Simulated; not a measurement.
**Sr2Cu3O5 (Immm): ballistic conductance**

Aim: how many channels does Sr2Cu3O5 (Immm) offer at the Fermi level along one axis?

Method: plane-wave DFT, LDA, PAW files; ballistic transport by layer matching (Landauer), zero bias.

## Step 1: The starting structure

Symmetry: Immm, No. 71, orthorhombic system. Conventional cell: a = 3.460 Å, b = 3.952 Å, c = 18.699 Å, α = 90.00°, β = 90.00°, γ = 90.00°. Nearest to Sr lie 8 O at 2.63 to 2.74 Å. Nearest to Cu lie 4 O at 1.94 to 1.98 Å. Nearest to Cu lie 5 O at 1.98 to 2.16 Å. O has 2 Cu at 1.94 to 2.02 Å and 4 Sr at 2.63 Å nearest. Nearest to O lie 2 Cu at 1.98 Å and 4 Sr at 2.63 Å. Nearest to O lie 4 Cu at 1.98 to 2.16 Å and 2 Sr at 2.74 Å. Farther neighbours and most contacts between anions are not listed.

## Step 2: Ground state

A single point of the primitive cell comes first: the pressure and the density of states show where the cell and the Fermi level stand.

input.yaml

```yaml
crystal:
  lattice:
    - [-1.729867, 1.97581, 9.349472]
    - [1.729867, -1.97581, 9.349472]
    - [1.729867, 1.97581, -9.349472]
  atoms:
    - { symbol: Sr, position: [0.394225, 0.394225, 0.0] }
    - { symbol: Sr, position: [0.605775, 0.605775, 0.0] }
    - { symbol: Cu, position: [0.0, 0.0, 0.0] }
    - { symbol: Cu, position: [0.787938, 0.787938, 0.0] }
    - { symbol: Cu, position: [0.212062, 0.212062, 0.0] }
    - { symbol: O, position: [0.103833, 0.103833, 0.0] }
    - { symbol: O, position: [0.896167, 0.896167, 0.0] }
    - { symbol: O, position: [0.5, 0.0, 0.5] }
    - { symbol: O, position: [0.280824, 0.780824, 0.5] }
    - { symbol: O, position: [0.719176, 0.219176, 0.5] }
hamiltonian:
  xc: lda
scf:
  occupations: { method: fermi_dirac, width: 0.1 }
kpoints:
  mp_grid: { grid: [16, 16, 16] }
output:
  dos: { projected: false, e_range: [-8, 6], de: 0.05 }
  forces: true
  stress: true
  write_potential: true
  write_density: true
  volumetric_format: npy
  elf: true
```

Started as:

```
> dft run input.yaml --threads 2 --pin off --max-ram 4096MiB --backend cpu --events-out ev --progress --plain --runs-dir out
```

Numbers of over 12 decimals in the logs are rounded to 6 here.

Log:

```text
basis.fft_grid_basis auto: the FFT boxes are laid along the combinations [[1, -1, 0], [0, 1, 0], [0, 1, 1]] of the cell's own vectors, 5.252, 9.711 and 3.460 Å long. The dense box has 36×72×24 points. Along the cell's own vectors, as sized, it would have 72×72×72, 6.00 times as many. Of the 8 symmetry operations that the crystal satisfies within crystal.symmetry.tolerance (time reversal apart; of a slab, those that k [...]
Engine: dft, aarch64-unknown-linux-gnu
Pseudopotentials: kind: paw
Pseudopotential: Sr, paw, valence charge 10, recommended cutoff 420 eV (normal), Sr.paw
Pseudopotential: Cu, paw, valence charge 19, recommended cutoff 420 eV (normal), Cu.paw
Pseudopotential: O, paw, valence charge 6, recommended cutoff 420 eV (normal), O.paw
Functional definition: SPW92
  exchange = slater_x
  correlation = pw_c
Crystal: 10 atoms, lattice volume = 127.822 Å³
Basis set: ecut = 420 eV, 2509 PW (Γ), FFT grids on a1−a2, a2, a2+a3
Bands: 65, of which v1, the nominal top of the filled ones, is band 54 counted from 1 (53 counted from 0)
Symmetry: 8 space group operations
Space group: Immm (ITA 71), of the structure as read, at distance tolerance 5.0e-5 Å
k-points: 621 of 4096
Non-local potential: Sr, projectors of the file, l = 0: 3, l = 1: 2, l = 2: 2
Non-local potential: Cu, projectors of the file, l = 0: 3, l = 1: 2, l = 2: 3, l = 3: 1
Non-local potential: O, projectors of the file, l = 0: 2, l = 1: 2, l = 2: 1
PAW form: soft (Blöchl's): semilocal exchange-correlation on the pseudo side does not see the compensation charge
PAW frozen core: Sr, regenerated for the run's functional, and the local potential with it (the file was generated under x = pbe(κ = 0.804, μ = 0.219515), c = pbe(β = 0.066725))
PAW frozen core: Cu, regenerated for the run's functional, and the local potential with it (the file was generated under x = pbe(κ = 0.804, μ = 0.219515), c = pbe(β = 0.066725))
PAW frozen core: O, regenerated for the run's functional, and the local potential with it (the file was generated under x = pbe(κ = 0.804, μ = 0.219515), c = pbe(β = 0.066725))
PAW one-centre angular grid: Sr, 110 points (default); XC on 64 Gauss nodes
PAW one-centre angular grid: Cu, 590 points (default); XC on 64 Gauss nodes
PAW one-centre angular grid: O, 110 points (default); XC on 64 Gauss nodes
Initial density: superposition of atomic densities (neutral atoms: chi_scale 0, normalization atom), corrected by the library's trained network
Initial wavefunctions: pseudopotential atomic-orbital guess
Functional: x = slater, c = lda
SCF iter   1: F=—  HF=-29334.672047 eV  |F-HF|=—  |Δ(HF+E_count)|=         —  Δρ=2.06e-2  dr2=5.31e-1  ethr=1.77e-3  ⟨swp⟩=7.4  Hψ=171726  notcnv=0  defer=613
preconditioner: auto → LDOS  [metal: Δε(μ)=0.003 eV  Ē_g=11.798 eV  σ=0.100 eV  W_gap=0.01  n_scr=42 (ndim 8)  ℏωp=29.2 eV  f_vac=0.010  D(μ)=5.09/eV (n_scr^D=42)  β→1.0]
SCF iter   2: F=—  HF=-29334.743244 eV  |F-HF|=—  |Δ(HF+E_count)|=   7.12e-2  Δρ=2.72e-2  dr2=5.52e-1  ethr=4.97e-4  ⟨swp⟩=2.9  Hψ=86366  notcnv=0  defer=1207
preconditioner: auto → Kerker (q_TF=auto, 2.649 Å⁻¹)  [metal: Δε(μ)=0.001 eV  Ē_g=12.037 eV  σ=0.100 eV  W_gap=0.00  n_scr=42 (ndim 8)  ℏωp=29.2 eV  f_vac=0.004  D(μ)=4.69/eV (n_scr^D=42)  β→0.5]
SCF iter   3: F=—  HF=-29334.583159 eV  |F-HF|=—  |Δ(HF+E_count)|=   1.60e-1  Δρ=9.42e-3  dr2=8.28e-2  ethr=4.97e-4  ⟨swp⟩=2.0  Hψ=61618  notcnv=0  defer=1207
SCF iter   4: F=—  HF=-29334.570205 eV  |F-HF|=—  |Δ(HF+E_count)|=   1.30e-2  Δρ=2.05e-3  dr2=7.17e-3  ethr=7.73e-5  ⟨swp⟩=2.1  Hψ=62467  notcnv=0  defer=1194
SCF iter   5: F=—  HF=-29334.569124 eV  |F-HF|=—  |Δ(HF+E_count)|=   1.08e-3  Δρ=8.69e-4  dr2=1.37e-3  ethr=6.70e-6  ⟨swp⟩=2.1  Hψ=54480  notcnv=0  defer=1194
SCF iter   6: F=—  HF=-29334.568861 eV  |F-HF|=—  |Δ(HF+E_count)|=   2.63e-4  Δρ=3.05e-4  dr2=4.11e-4  ethr=1.28e-6  ⟨swp⟩=2.7  Hψ=62233  notcnv=0  defer=1194
SCF iter   7: F=—  HF=-29334.568781 eV  |F-HF|=—  |Δ(HF+E_count)|=   8.03e-5  Δρ=2.05e-4  dr2=1.86e-4  ethr=3.84e-7  ⟨swp⟩=1.9  Hψ=54988  notcnv=0  defer=1194
SCF iter   8: F=—  HF=-29334.568747 eV  |F-HF|=—  |Δ(HF+E_count)|=   3.44e-5  Δρ=1.37e-4  dr2=3.91e-5  ethr=1.74e-7  ⟨swp⟩=2.0  Hψ=55835  notcnv=0  defer=1194
SCF iter   9: F=—  HF=-29334.568740 eV  |F-HF|=—  |Δ(HF+E_count)|=   6.80e-6  Δρ=3.75e-5  dr2=3.23e-6  ethr=3.65e-8  ⟨swp⟩=2.9  Hψ=69829  notcnv=0  defer=1194
SCF iter  10: F=—  HF=-29334.568739 eV  |F-HF|=—  |Δ(HF+E_count)|=   7.18e-7  Δρ=1.67e-5  dr2=3.37e-7  ethr=3.02e-9  ⟨swp⟩=2.1  Hψ=60600  notcnv=0  defer=1194
SCF iter  11: F=—  HF=-29334.568739 eV  |F-HF|=—  |Δ(HF+E_count)|=   5.78e-8  Δρ=9.20e-6  dr2=1.45e-7  ethr=9.35e-11  ⟨swp⟩=15.8  Hψ=316794  notcnv=0
SCF iter  12: F=-29334.568739 eV  HF=-29334.568739 eV  |F-HF|=2.73e-8  |Δ(HF+E_count)|=   1.94e-8  Δρ=3.57e-6  dr2=2.99e-8  ethr=9.35e-11  ⟨swp⟩=8.0  Hψ=255027  notcnv=0
SCF 1 converged in 12 iterations: F = -29334.568739 eV  dr2 = 2.99e-8
  greatest PAW one-centre occupation: 1.000 electrons in one spin orbital (limit 2), on the Cu atom at site 4 (counted from 0), in its partial waves of l = 0
SCF converged after 12 iterations
Free energy (F): -29334.568739 eV
Harris-Foulkes:  -29334.568739 eV  (|F-HF|=2.73e-8)
Internal energy: -29334.409601 eV  (E = F + TS)
E sigma→0 (E₀):  -29334.489170 eV
Entropy (-TS):   -0.159138 eV (-15.914 meV/atom)
Fermi energy:    10.005060 eV
--- Per-component energies (eV) ---
  E_band       = -1484.274792
  E_kinetic    = 2249.940394
  E_local      = -19257.932693  (includes V_loc(G=0)·N_el)
  E_nonlocal   = 1848.477547
  E_hartree    = 8213.895805
  E_xc         = -970.235444
  E_vxc        = -1132.855063  (∫ρ·V_xc dr)
  E_paw        = -10705.375407  (= ΣΔE_a)
  E_vpaw       = -1619.718046  (= ΣTr[D̂ρ^β])
  E_aug_tail   = 0.013103  (compensation charges beyond the density's cutoff)
  E_ewald      = -10715.614764
  E_core_change = 2.421859  (= ΣΔE_core)
  E_smearing   = -0.159138  (= −TS)
  E_closure    = -0.000000  (closes the sum)
  Σ components = -29334.568739   (vs F -29334.568739, Δ=0.00e0)
--- Forces (eV/Å), atoms counted from 1 ---
  atom   1  Sr     0.00000000     0.00000000     0.04955630
  atom   2  Sr     0.00000000     0.00000000    -0.04955630
  atom   3  Cu     0.00000000     0.00000000     0.00000000
  atom   4  Cu     0.00000000     0.00000000    -0.05430498
  atom   5  Cu     0.00000000     0.00000000     0.05430498
  atom   6  O      0.00000000     0.00000000    -0.08817890
  atom   7  O      0.00000000     0.00000000     0.08817890
  atom   8  O      0.00000000     0.00000000     0.00000000
  atom   9  O      0.00000000     0.00000000    -0.17341473
  atom  10  O      0.00000000     0.00000000     0.17341473
  max |Σ_I F_I| component: 0.00e0 eV/Å
--- Stress (GPa, compression-positive) ---
       -8.823322       0.000000       0.000000
        0.000000     -12.174763       0.000000
        0.000000       0.000000     -11.432313
  P = ⅓ Tr σ = -10.8101 GPa (-108.101 kbar)
--- Band table (eV; the first three rows and the last of 621) ---
  k-point 0: bands = [... 50 lower, 9.0367, 9.3251, 9.5414, 9.6416, 9.8020, 11.5522, 13.5929, 13.9849, ... 7 higher]
  k-point 1: bands = [... 50 lower, 9.2401, 9.3003, 9.4921, 9.6551, 9.7715, 11.7552, 13.7445, 14.1044, ... 7 higher]
  k-point 2: bands = [... 50 lower, 9.2752, 9.3823, 9.6423, 9.6967, 9.7620, 12.2653, 14.1573, 14.3620, ... 7 higher]
  k-point 620: bands = [... 50 lower, 9.0873, 9.2575, 9.4090, 9.4167, 9.8819, 12.2307, 12.5548, 14.6996, ... 7 higher]
```

Run time: 5.2 min. Hardware: 2 threads of Arm Neoverse V2, shared host; peak memory 2.9 GiB; 10 min of CPU time.

In the SCF lines HF is the Harris–Foulkes energy and dr2 the Hartree energy of the density residual, in eV; the loop may stop once dr2 is under the threshold and the program's other checks hold. Hψ counts applications of the Hamiltonian.

This run has no spin polarisation although its electron count is odd.

This step gave:

- free energy: -29334.5687 eV
- energy at zero smearing: -29334.4892 eV
- Fermi energy: 10.01 eV
- pressure: -10.81 GPa

The density of states has structure finer than the step of the table below, so its rows give means over 0.5 eV, whole bins alone (the curve runs from -8 to 5.55 eV). Peaks (eV: height): -4.40: 15.8, -4.15: 13.3, -2.80: 12.8, -2.05: 14.9, -1.65: 18.7, -1.30: 19.5, -0.95: 18.3.

Cut short of the highest computed levels, where the bands run out. Table of density of states by energy, zero at the Fermi level; means over each step:

energy (eV), density of states (states/eV a cell) and a bar:
```
     -7.0        0.0 
     -6.5        1.8 ###
     -6.0        3.1 ######
     -5.5        3.8 #######
     -5.0        6.3 ############
     -4.5       11.7 ######################
     -4.0        9.9 ##################
     -3.5        7.9 ##############
     -3.0        6.8 ############
     -2.5        8.1 ###############
     -2.0       12.6 #######################
     -1.5       16.3 ##############################
     -1.0       14.8 ###########################
     -0.5        8.0 ###############
      0.0        4.9 #########
      0.5        2.0 ####
      1.0        1.1 ##
      1.5        0.8 #
      2.0        0.4 #
      2.5        0.7 #
      3.0        1.1 ##
      3.5        1.6 ###
      4.0        1.2 ##
      4.5        2.4 ####
      5.0        3.5 ######
```

ELF in the ac plane of the conventional cell at fractional y = 0.000, with atoms of Sr and Cu and O within 0.2 Å of it. It is the smooth field of the valence electrons, not physical close to the nuclei.

Values, 24 rows by 14 columns, each cell a mean:
```
0.44 0.35 0.23 0.18 0.17 0.15 0.11 0.09 0.12 0.16 0.18 0.19 0.27 0.39
0.54 0.54 0.52 0.44 0.31 0.16 0.07 0.05 0.10 0.22 0.36 0.48 0.54 0.54
0.50 0.67 0.79 0.74 0.55 0.26 0.08 0.04 0.12 0.37 0.63 0.78 0.76 0.61
0.43 0.42 0.39 0.32 0.23 0.12 0.06 0.04 0.08 0.16 0.27 0.35 0.40 0.42
0.53 0.41 0.25 0.18 0.15 0.12 0.11 0.10 0.11 0.13 0.16 0.19 0.30 0.45
0.51 0.39 0.22 0.17 0.26 0.44 0.56 0.59 0.53 0.37 0.21 0.17 0.28 0.44
0.12 0.13 0.22 0.46 0.72 0.77 0.64 0.55 0.69 0.78 0.64 0.36 0.17 0.12
0.17 0.15 0.16 0.28 0.48 0.65 0.71 0.73 0.70 0.60 0.41 0.22 0.15 0.16
0.70 0.72 0.68 0.52 0.28 0.13 0.13 0.14 0.12 0.16 0.36 0.59 0.71 0.71
0.29 0.53 0.79 0.79 0.52 0.16 0.04 0.03 0.06 0.28 0.65 0.82 0.71 0.44
0.64 0.59 0.47 0.32 0.25 0.32 0.43 0.47 0.40 0.28 0.26 0.37 0.53 0.61
0.06 0.11 0.28 0.54 0.74 0.78 0.70 0.62 0.73 0.79 0.68 0.45 0.20 0.08
0.12 0.14 0.23 0.43 0.65 0.76 0.74 0.71 0.76 0.73 0.58 0.35 0.17 0.13
0.70 0.69 0.61 0.43 0.25 0.21 0.27 0.31 0.25 0.20 0.30 0.51 0.66 0.70
0.27 0.52 0.79 0.80 0.54 0.17 0.04 0.02 0.06 0.29 0.67 0.83 0.70 0.42
0.68 0.65 0.55 0.38 0.21 0.18 0.24 0.27 0.22 0.18 0.26 0.44 0.60 0.66
0.09 0.10 0.17 0.37 0.60 0.73 0.74 0.72 0.74 0.70 0.53 0.29 0.13 0.10
0.15 0.15 0.19 0.39 0.65 0.75 0.67 0.60 0.71 0.74 0.57 0.29 0.16 0.15
0.65 0.48 0.26 0.17 0.19 0.31 0.42 0.46 0.39 0.26 0.17 0.18 0.34 0.55
0.38 0.30 0.21 0.17 0.15 0.12 0.08 0.07 0.09 0.13 0.16 0.18 0.24 0.34
0.53 0.54 0.52 0.44 0.31 0.15 0.06 0.04 0.08 0.21 0.36 0.47 0.53 0.54
0.50 0.67 0.79 0.74 0.55 0.26 0.08 0.04 0.13 0.37 0.63 0.78 0.76 0.61
0.44 0.43 0.39 0.33 0.24 0.14 0.07 0.05 0.09 0.18 0.27 0.35 0.41 0.43
0.59 0.45 0.27 0.20 0.18 0.16 0.12 0.09 0.13 0.17 0.19 0.21 0.33 0.51
```
Columns run along a (3.5 Å), rows up along c (18.7 Å), edges of the conventional cell, whose origin can differ from the input's. Atoms in or near the plane, at fractional coordinates: Sr at (0.00, 0.39), Sr at (0.00, 0.61), Cu at (0.00, 0.00), Cu at (0.00, 0.79), Cu at (0.00, 0.21), O at (0.00, 0.10), O at (0.00, 0.90), O at (0.50, 0.50), O at (0.50, 0.28), O at (0.50, 0.72).

Electrostatic potential energy in the ac plane of the conventional cell at fractional y = 0.000, with atoms of Sr and Cu and O within 0.2 Å of it. With pseudopotentials it is smooth inside the atoms' cores, unlike the true potential.

Values in eV, 24 rows by 14 columns, each cell a mean:
```
-34 -29 -16   0   9  12  13  13  13  11   7  -5 -22 -32
 -9  -4   6  12  14  14  14  13  14  14  13  11   2  -6
-42 -31 -11  10  14  14  14  13  14  14  14   4 -20 -35
 -2   2   9  12  13  14  13  13  14  14  13  12   7   1
-38 -34 -21  -2   9  12  14  14  13  12   6  -8 -27 -36
-36 -32 -19  -1   9  10   7   6   8  10   7  -7 -25 -34
  8   9  11  12   3 -21 -35 -41 -31 -12   8  12  10   8
  9  10  11  12  11   4  -3  -5  -1   7  12  12  10   9
-43 -37 -18  -2   6  10  12  12  12   9   4  -6 -27 -40
-77 -76 -59 -19   1   8  11  11  10   6  -4 -32 -71 -77
-19 -13  -2   5  10  12  12  12  12  11   8   3  -7 -16
 12  12  13  13   7 -13 -26 -32 -23  -5  10  13  13  12
 10  11  12  13   9  -5 -15 -19 -12   1  11  12  11  11
-37 -31 -13   1   8  11  13  13  12  10   6  -3 -21 -34
-77 -76 -61 -20   1   8  10  11  10   6  -4 -33 -72 -77
-26 -19  -6   3   8  11  13  13  12  10   7   1 -11 -22
 11  11  12  12   9  -4 -14 -18 -11   2  11  12  12  11
  1   3   8  11   5 -15 -29 -35 -25  -7   9  10   6   2
-42 -39 -26  -5   8  12  12  12  12  11   5 -13 -33 -41
-29 -24 -12   2  10  13  13  14  13  12   8  -2 -18 -27
 -7  -2   7  13  14  14  14  13  14  14  14  12   4  -5
-42 -31 -11  10  14  14  14  13  14  14  14   4 -20 -35
 -5   0   8  12  13  13  13  13  13  13  13  11   5  -3
-41 -38 -24  -4   8  12  13  13  13  11   5 -11 -31 -39
```
Columns run along a (3.5 Å; values clipped at the 3rd and 97th percentile), rows up along c (18.7 Å), edges of the conventional cell, whose origin can differ from the input's. Atoms in or near the plane, at fractional coordinates: Sr at (0.00, 0.39), Sr at (0.00, 0.61), Cu at (0.00, 0.00), Cu at (0.00, 0.79), Cu at (0.00, 0.21), O at (0.00, 0.10), O at (0.00, 0.90), O at (0.50, 0.50), O at (0.50, 0.28), O at (0.50, 0.72).

Valence density in the ac plane of the conventional cell at fractional y = 0.000, with atoms of Sr and Cu and O within 0.2 Å of it. It is the smooth field of the valence electrons, not physical close to the nuclei.

Ten steps, logarithmic in the rise over the least value, from '_' (0 e/Å³) to '@' (36 e/Å³), each cell a mean:
```
%%##==::____________..::++##
----::..______________..::--
**++==::..__________..::==++
::::....______________..::::
@@%%++::____________..--**%%
@@##==::....::::::....--**%%
..____..::==****++==::..____
________..::--==--::..______
------::____________..::----
======--..__________::--====
--::::..__........__....::::
______..::==++++++--::..____
______..::--==++==--..______
----::....__________..::----
--====--..__________::--====
----::..______________..::--
______..::--==++==--..______
::......::==++++++--::....::
@@%%++::..............--**@@
##**==..____________..::++##
----::..______________..::--
**++==::..__________..::==++
--::....______________..::--
@@%%++::____________..--**%%
```
Columns run along a (3.5 Å), rows up along c (18.7 Å), edges of the conventional cell, whose origin can differ from the input's. Atoms in or near the plane, at fractional coordinates: Sr at (0.00, 0.39), Sr at (0.00, 0.61), Cu at (0.00, 0.00), Cu at (0.00, 0.79), Cu at (0.00, 0.21), O at (0.00, 0.10), O at (0.00, 0.90), O at (0.50, 0.50), O at (0.50, 0.28), O at (0.50, 0.72).

The pressure of -11 GPa shows that this functional would shrink the cell, by an amount that the stiffness sets; the lattice is kept as given.

[end of part 1 of 2]

[Logs are printed without paths, hosts, clocks, repeated set-up lines and the standing remarks that a program may print on its own settings, such as how far it seeks lower states.]

[Hosts, paths, dates, database ids (printed as entryN), source tags and the programs' standing remarks are cut or masked in the printed files.]
